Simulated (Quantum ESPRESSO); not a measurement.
# NdZn: a ladder in the form of the Hubbard term, part 2 of 2

Two starts of NdZn are run at each rung of the form of the Hubbard term.

Quantum ESPRESSO 7.5; PBE with U = 4.8 eV on Nd f (atomic projectors); plane waves with SSSP 1.3 efficiency PBE potentials, no spin-orbit coupling (settings of the first rung).

So far, largest spin moment in the atom's sphere (μB): step 2 (rung 1, start ferro +) 3.74; step 3 (rung 1, start antiferro q=(0,1/2,1/2) +-) 3.56; step 4 (rung 2, start ferro +) 3.74; step 5 (rung 2, start antiferro q=(0,1/2,1/2) +-) 3.55; step 6 (rung 3, start ferro +) 3.74.

## Step 7: Rung 3, start antiferro q=(0,1/2,1/2) +-

Level of this step: PBE with U = 4.8 eV on Nd f (ortho-atomic projectors); plane waves with SSSP 1.3 efficiency PBE potentials, no spin-orbit coupling (Quantum ESPRESSO).

Input file pw.in:

```
&CONTROL
  calculation = 'scf'
  prefix = 'pwscf'
  outdir = './tmp'
  pseudo_dir = './pseudo'
  disk_io = 'nowf'
/
&SYSTEM
  ibrav = 0
  nat = 4
  ntyp = 3
  ecutwfc = 50
  ecutrho = 400
  nbnd = 44
  occupations = 'smearing'
  smearing = 'fd'
  degauss = 0.00367493
  nspin = 2
  starting_magnetization(1) = 0.2143
  starting_magnetization(2) = -0.2143
  starting_magnetization(3) = 0
/
&ELECTRONS
  conv_thr = 8d-09
  electron_maxstep = 150
  mixing_beta = 0.3
  startingwfc = 'atomic'
/
ATOMIC_SPECIES
Nd1   144.2420 Nd.paw.z_14.atompaw.wentzcovitch.v1.2.upf
Nd2   144.2420 Nd.paw.z_14.atompaw.wentzcovitch.v1.2.upf
Zn     65.3800 Zn_pbe_v1.uspp.F.UPF
CELL_PARAMETERS bohr
   6.9107284378    0.0000000000    0.0000000000
   0.0000000000   13.8214568755    0.0000000000
   0.0000000000    6.9107284378    6.9107284378
ATOMIC_POSITIONS crystal
Nd1     0.0000000000    0.0000000000    0.0000000000
Nd2     0.0000000000    0.5000000000    0.0000000000
Zn      0.5000000000    0.0000000000    0.5000000000
Zn      0.5000000000    0.5000000000    0.5000000000
K_POINTS automatic
8 4 8 0 0 0
HUBBARD {ortho-atomic}
U Nd1-4f 4.8000
U Nd2-4f 4.8000
```

The run is started by

```sh
> OMP_NUM_THREADS=1 mpirun -n 4 pw.x -nk 4 -in pw.in > pw.out
```

Log:

```text
     [... lines left out ...]
Program PWSCF v.7.5 starts
     [... lines left out ...]
     number of atoms/cell      =            4
     [... lines left out ...]
     number of electrons       =        68.00
     number of Kohn-Sham states=           44
     kinetic-energy cutoff     =      50.0000  Ry
     charge density cutoff     =     400.0000  Ry
     scf convergence threshold =      8.0E-09
     [... lines left out ...]
     16 Sym. Ops., with inversion, found
     [... lines left out ...]
     number of k points=    45  Fermi-Dirac smearing, width (Ry)=  0.0037
     [... lines left out ...]
     iteration # 86     ecut=    50.00 Ry     beta= 0.30
     [... lines left out ...]
     Magnetic moment per site  (integrated on atomic sphere of radius R)
     atom   1 (R=0.357)  charge= 11.7846  magn=  3.5981
     atom   2 (R=0.357)  charge= 11.7663  magn= -3.5558
     atom   3 (R=0.357)  charge= 19.5221  magn=  0.0029
     atom   4 (R=0.357)  charge= 19.5221  magn=  0.0029
     [... lines left out ...]
     Tr[ns(  1)] (up, down, total) =   3.55924  0.01753  3.57677
     [... lines left out ...]
     Tr[ns(  2)] (up, down, total) =   0.01842  3.50434  3.52277
     [... lines left out ...]
     the Fermi energy is    12.3200 ev
!    total energy              =   -1997.73497581 Ry
     estimated scf accuracy    <          4.4E-09 Ry
     smearing contrib. (-TS)   =      -0.00457989 Ry
     [... lines left out ...]
     total magnetization       =     0.05 Bohr mag/cell
     absolute magnetization    =     7.77 Bohr mag/cell
     convergence has been achieved in  86 iterations
```

It took 12 min on 4 MPI ranks of Intel Xeon Platinum 8375C at 2.90GHz (Ice Lake), shared host; peak memory 1.6 GiB.

This step gave:

- magnetization: 0.049 μB
- final state: antiferromagnetic
- largest moment: 3.598 μB

## Step 8: Rung 4, start ferro +

Input file pw.in:

```
&CONTROL
  calculation = 'scf'
  prefix = 'pwscf'
  outdir = './tmp'
  pseudo_dir = './pseudo'
  disk_io = 'nowf'
/
&SYSTEM
  ibrav = 0
  nat = 2
  ntyp = 2
  ecutwfc = 50
  ecutrho = 400
  nbnd = 26
  occupations = 'smearing'
  smearing = 'fd'
  degauss = 0.00367493
  nspin = 2
  starting_magnetization(1) = 0.2143
  starting_magnetization(2) = 0
/
&ELECTRONS
  conv_thr = 4d-09
  electron_maxstep = 150
  mixing_beta = 0.3
  startingwfc = 'atomic'
/
ATOMIC_SPECIES
Nd    144.2420 Nd.paw.z_14.atompaw.wentzcovitch.v1.2.upf
Zn     65.3800 Zn_pbe_v1.uspp.F.UPF
CELL_PARAMETERS bohr
   6.9107284378    0.0000000000    0.0000000000
   0.0000000000    6.9107284378    0.0000000000
   0.0000000000    0.0000000000    6.9107284378
ATOMIC_POSITIONS crystal
Nd      0.0000000000    0.0000000000    0.0000000000
Zn      0.5000000000    0.5000000000    0.5000000000
K_POINTS automatic
8 8 8 0 0 0
HUBBARD {atomic}
U Nd-4f 5.5000
J0 Nd-4f 0.7000
```

Log:

```text
     [... lines left out ...]
Program PWSCF v.7.5 starts
     [... lines left out ...]
     number of atoms/cell      =            2
     [... lines left out ...]
     number of electrons       =        34.00
     number of Kohn-Sham states=           26
     kinetic-energy cutoff     =      50.0000  Ry
     charge density cutoff     =     400.0000  Ry
     scf convergence threshold =      4.0E-09
     [... lines left out ...]
     48 Sym. Ops., with inversion, found
     [... lines left out ...]
     number of k points=    35  Fermi-Dirac smearing, width (Ry)=  0.0037
     [... lines left out ...]
     iteration # 31     ecut=    50.00 Ry     beta= 0.30
     [... lines left out ...]
     Magnetic moment per site  (integrated on atomic sphere of radius R)
     atom   1 (R=0.357)  charge= 11.8501  magn=  3.7401
     atom   2 (R=0.357)  charge= 19.5157  magn=  0.0569
     [... lines left out ...]
     Tr[ns(  1)] (up, down, total) =   3.75931  0.01543  3.77474
     [... lines left out ...]
     the Fermi energy is    12.2117 ev
!    total energy              =    -998.90330827 Ry
     estimated scf accuracy    <          8.9E-10 Ry
     smearing contrib. (-TS)   =      -0.00187801 Ry
     [... lines left out ...]
     total magnetization       =     4.05 Bohr mag/cell
     absolute magnetization    =     4.06 Bohr mag/cell
     convergence has been achieved in  31 iterations
```

Run time: 58 s. Hardware: 4 MPI ranks; peak memory 0.93 GiB.

Numbers from this step:

```
magnetization  : 4.054 μB
final state    : ferromagnetic
largest moment : 3.740 μB
```

## Step 9: Rung 4, start antiferro q=(0,1/2,1/2) +-

Input file pw.in:

```
&CONTROL
  calculation = 'scf'
  prefix = 'pwscf'
  outdir = './tmp'
  pseudo_dir = './pseudo'
  disk_io = 'nowf'
/
&SYSTEM
  ibrav = 0
  nat = 4
  ntyp = 3
  ecutwfc = 50
  ecutrho = 400
  nbnd = 44
  occupations = 'smearing'
  smearing = 'fd'
  degauss = 0.00367493
  nspin = 2
  starting_magnetization(1) = 0.2143
  starting_magnetization(2) = -0.2143
  starting_magnetization(3) = 0
/
&ELECTRONS
  conv_thr = 8d-09
  electron_maxstep = 150
  mixing_beta = 0.3
  startingwfc = 'atomic'
/
ATOMIC_SPECIES
Nd1   144.2420 Nd.paw.z_14.atompaw.wentzcovitch.v1.2.upf
Nd2   144.2420 Nd.paw.z_14.atompaw.wentzcovitch.v1.2.upf
Zn     65.3800 Zn_pbe_v1.uspp.F.UPF
CELL_PARAMETERS bohr
   6.9107284378    0.0000000000    0.0000000000
   0.0000000000   13.8214568755    0.0000000000
   0.0000000000    6.9107284378    6.9107284378
ATOMIC_POSITIONS crystal
Nd1     0.0000000000    0.0000000000    0.0000000000
Nd2     0.0000000000    0.5000000000    0.0000000000
Zn      0.5000000000    0.0000000000    0.5000000000
Zn      0.5000000000    0.5000000000    0.5000000000
K_POINTS automatic
8 4 8 0 0 0
HUBBARD {atomic}
U Nd1-4f 5.5000
J0 Nd1-4f 0.7000
U Nd2-4f 5.5000
J0 Nd2-4f 0.7000
```

Log:

```text
     [... lines left out ...]
Program PWSCF v.7.5 starts
     [... lines left out ...]
     number of atoms/cell      =            4
     [... lines left out ...]
     number of electrons       =        68.00
     number of Kohn-Sham states=           44
     kinetic-energy cutoff     =      50.0000  Ry
     charge density cutoff     =     400.0000  Ry
     scf convergence threshold =      8.0E-09
     [... lines left out ...]
     16 Sym. Ops., with inversion, found
     [... lines left out ...]
     number of k points=    45  Fermi-Dirac smearing, width (Ry)=  0.0037
     [... lines left out ...]
     iteration # 42     ecut=    50.00 Ry     beta= 0.30
     [... lines left out ...]
     Magnetic moment per site  (integrated on atomic sphere of radius R)
     atom   1 (R=0.357)  charge= 11.8438  magn=  3.7308
     atom   2 (R=0.357)  charge= 11.8438  magn= -3.7307
     atom   3 (R=0.357)  charge= 19.5208  magn=  0.0000
     atom   4 (R=0.357)  charge= 19.5208  magn=  0.0000
     [... lines left out ...]
     Tr[ns(  1)] (up, down, total) =   3.75082  0.01683  3.76765
     [... lines left out ...]
     Tr[ns(  2)] (up, down, total) =   0.01683  3.75074  3.76757
     [... lines left out ...]
     the Fermi energy is    12.2436 ev
!    total energy              =   -1997.80796370 Ry
     estimated scf accuracy    <          1.9E-09 Ry
     smearing contrib. (-TS)   =      -0.00314583 Ry
     [... lines left out ...]
     total magnetization       =     0.00 Bohr mag/cell
     absolute magnetization    =     8.08 Bohr mag/cell
     convergence has been achieved in  42 iterations
```

Elapsed: 6.1 min, on 4 MPI ranks; peak memory 1.6 GiB; 24 min of CPU time.

Read from the output:

| Item | Value |
| --- | --- |
| magnetization | 0 μB |
| final state | antiferromagnetic |
| largest moment | 3.731 μB |

## Step 10: Rung 5, start ferro +

Input file pw.in:

```
&CONTROL
  calculation = 'scf'
  prefix = 'pwscf'
  outdir = './tmp'
  pseudo_dir = './pseudo'
  disk_io = 'nowf'
/
&SYSTEM
  ibrav = 0
  nat = 2
  ntyp = 2
  ecutwfc = 50
  ecutrho = 400
  nbnd = 26
  occupations = 'smearing'
  smearing = 'fd'
  degauss = 0.00367493
  nspin = 2
  starting_magnetization(1) = 0.2143
  starting_magnetization(2) = 0
/
&ELECTRONS
  conv_thr = 4d-09
  electron_maxstep = 150
  mixing_beta = 0.3
  startingwfc = 'atomic'
/
ATOMIC_SPECIES
Nd    144.2420 Nd.paw.z_14.atompaw.wentzcovitch.v1.2.upf
Zn     65.3800 Zn_pbe_v1.uspp.F.UPF
CELL_PARAMETERS bohr
   6.9107284378    0.0000000000    0.0000000000
   0.0000000000    6.9107284378    0.0000000000
   0.0000000000    0.0000000000    6.9107284378
ATOMIC_POSITIONS crystal
Nd      0.0000000000    0.0000000000    0.0000000000
Zn      0.5000000000    0.5000000000    0.5000000000
K_POINTS automatic
8 8 8 0 0 0
HUBBARD {atomic}
U Nd-4f 5.5000
J Nd-4f 0.7000
```

Log:

```text
     [... lines left out ...]
Program PWSCF v.7.5 starts
     [... lines left out ...]
     number of atoms/cell      =            2
     [... lines left out ...]
     number of electrons       =        34.00
     number of Kohn-Sham states=           26
     kinetic-energy cutoff     =      50.0000  Ry
     charge density cutoff     =     400.0000  Ry
     scf convergence threshold =      4.0E-09
     [... lines left out ...]
     48 Sym. Ops., with inversion, found
     [... lines left out ...]
     number of k points=    35  Fermi-Dirac smearing, width (Ry)=  0.0037
     [... lines left out ...]
     iteration # 22     ecut=    50.00 Ry     beta= 0.30
     [... lines left out ...]
     Magnetic moment per site  (integrated on atomic sphere of radius R)
     atom   1 (R=0.357)  charge= 11.8586  magn=  3.7553
     atom   2 (R=0.357)  charge= 19.5141  magn=  0.0521
     [... lines left out ...]
     Tr[ns(  1)] (up, down, total) =   3.77991  0.01669  3.79660
     [... lines left out ...]
     the Fermi energy is    12.2057 ev
!    total energy              =    -998.93569552 Ry
     estimated scf accuracy    <          4.1E-10 Ry
     smearing contrib. (-TS)   =      -0.00166678 Ry
     [... lines left out ...]
     total magnetization       =     4.06 Bohr mag/cell
     absolute magnetization    =     4.06 Bohr mag/cell
     convergence has been achieved in  22 iterations
```

Elapsed: 41 s, on 4 MPI ranks; peak memory 0.93 GiB; 2.7 min of CPU time.

Numbers from this step:

| Item | Value |
| --- | --- |
| magnetization | 4.057 μB |
| final state | ferromagnetic |
| largest moment | 3.755 μB |

## Step 11: Rung 5, start antiferro q=(0,1/2,1/2) +-

Input file pw.in:

```
&CONTROL
  calculation = 'scf'
  prefix = 'pwscf'
  outdir = './tmp'
  pseudo_dir = './pseudo'
  disk_io = 'nowf'
/
&SYSTEM
  ibrav = 0
  nat = 4
  ntyp = 3
  ecutwfc = 50
  ecutrho = 400
  nbnd = 44
  occupations = 'smearing'
  smearing = 'fd'
  degauss = 0.00367493
  nspin = 2
  starting_magnetization(1) = 0.2143
  starting_magnetization(2) = -0.2143
  starting_magnetization(3) = 0
/
&ELECTRONS
  conv_thr = 8d-09
  electron_maxstep = 150
  mixing_beta = 0.3
  startingwfc = 'atomic'
/
ATOMIC_SPECIES
Nd1   144.2420 Nd.paw.z_14.atompaw.wentzcovitch.v1.2.upf
Nd2   144.2420 Nd.paw.z_14.atompaw.wentzcovitch.v1.2.upf
Zn     65.3800 Zn_pbe_v1.uspp.F.UPF
CELL_PARAMETERS bohr
   6.9107284378    0.0000000000    0.0000000000
   0.0000000000   13.8214568755    0.0000000000
   0.0000000000    6.9107284378    6.9107284378
ATOMIC_POSITIONS crystal
Nd1     0.0000000000    0.0000000000    0.0000000000
Nd2     0.0000000000    0.5000000000    0.0000000000
Zn      0.5000000000    0.0000000000    0.5000000000
Zn      0.5000000000    0.5000000000    0.5000000000
K_POINTS automatic
8 4 8 0 0 0
HUBBARD {atomic}
U Nd1-4f 5.5000
J Nd1-4f 0.7000
U Nd2-4f 5.5000
J Nd2-4f 0.7000
```

Log:

```text
     [... lines left out ...]
Program PWSCF v.7.5 starts
     [... lines left out ...]
     number of atoms/cell      =            4
     [... lines left out ...]
     number of electrons       =        68.00
     number of Kohn-Sham states=           44
     kinetic-energy cutoff     =      50.0000  Ry
     charge density cutoff     =     400.0000  Ry
     scf convergence threshold =      8.0E-09
     [... lines left out ...]
     16 Sym. Ops., with inversion, found
     [... lines left out ...]
     number of k points=    45  Fermi-Dirac smearing, width (Ry)=  0.0037
     [... lines left out ...]
     iteration #121     ecut=    50.00 Ry     beta= 0.30
     [... lines left out ...]
[key lines of the parts left out:]
total energy              =   -1997.73286809 Ry
total magnetization       =    -0.26 Bohr mag/cell
```

The job ended after 21 min (4 MPI ranks; peak memory 1.6 GiB).

Residual by cycle:

cycle, log10 residual and a bar from the least value:
```
        1        1.6 ##############################
       12       -0.6 ########
       23       -0.3 ###########
       33       -0.5 #########
       44       -0.3 ###########
       55       -0.3 ###########
       66       -0.6 ########
       77        0.2 ################
       88       -1.4 
       98       -0.9 #####
      109       -0.4 ##########
      120       -0.1 ############
```

The run was cut off at its time limit.

After 120 cycles the residual stands at 0.72.

## Step 12: Side by side

Ladder, by row:

| rung | U | state from the first start | state from the second start | second less first (meV a seeded atom) | moment, first (μB) | moment, second (μB) | CPU time (s) |
| --- | --- | --- | --- | --- | --- | --- | --- |
| 1 | Nd f U 4.8 Dudarev atomic | ferromagnetic | antiferromagnetic | 473.8 | 3.74 | 3.556 | 1910 |
| 2 | Nd f U 4.8 Dudarev norm-atomic | ferromagnetic | antiferromagnetic | 474.7 | 3.739 | 3.555 | 1783 |
| 3 | Nd f U 4.8 Dudarev ortho-atomic | ferromagnetic | antiferromagnetic | 475.9 | 3.736 | 3.598 | 3089 |
| 4 | Nd f U 5.5 J 0.7 with J0 atomic | ferromagnetic | antiferromagnetic | -9.165 | 3.74 | 3.731 | 1689 |

## Step 13: Outcome

- range of the largest moment, first start: 3.74 to 3.74 μB; second start 3.55 to 3.73 μB
- range of CPU time: 28 min to 51 min
- range of the energy difference: -9.16 to 476 meV a seeded atom

**Reading.** Under a U these runs seem to end in unlike orbital states: the fillings of their corrected shells differ, or their energies lie too far apart for exchange alone. The differences are then no exchange energies, and the ranking says little of the magnetic order. Seeding all runs from one set of occupation matrices is the usual remedy. Open 4f shells have many stationary orbital fillings, so the state need not be the lowest, and spin-only moments miss the orbital part.

[Logs and program files are shortened in this print: banners, set-up blocks, solver, clock and traceback lines can be left out without a mark of their own.]

[Logs are printed without paths, hosts, clocks, repeated set-up lines and the standing remarks that a program may print on its own settings, such as how far it seeks lower states.]

[Hosts, paths, dates, database ids (printed as entryN), source tags and the programs' standing remarks are cut or masked in the printed files.]

[Where a cell is said to come from a database of computed structures, the database is the Materials Project.]
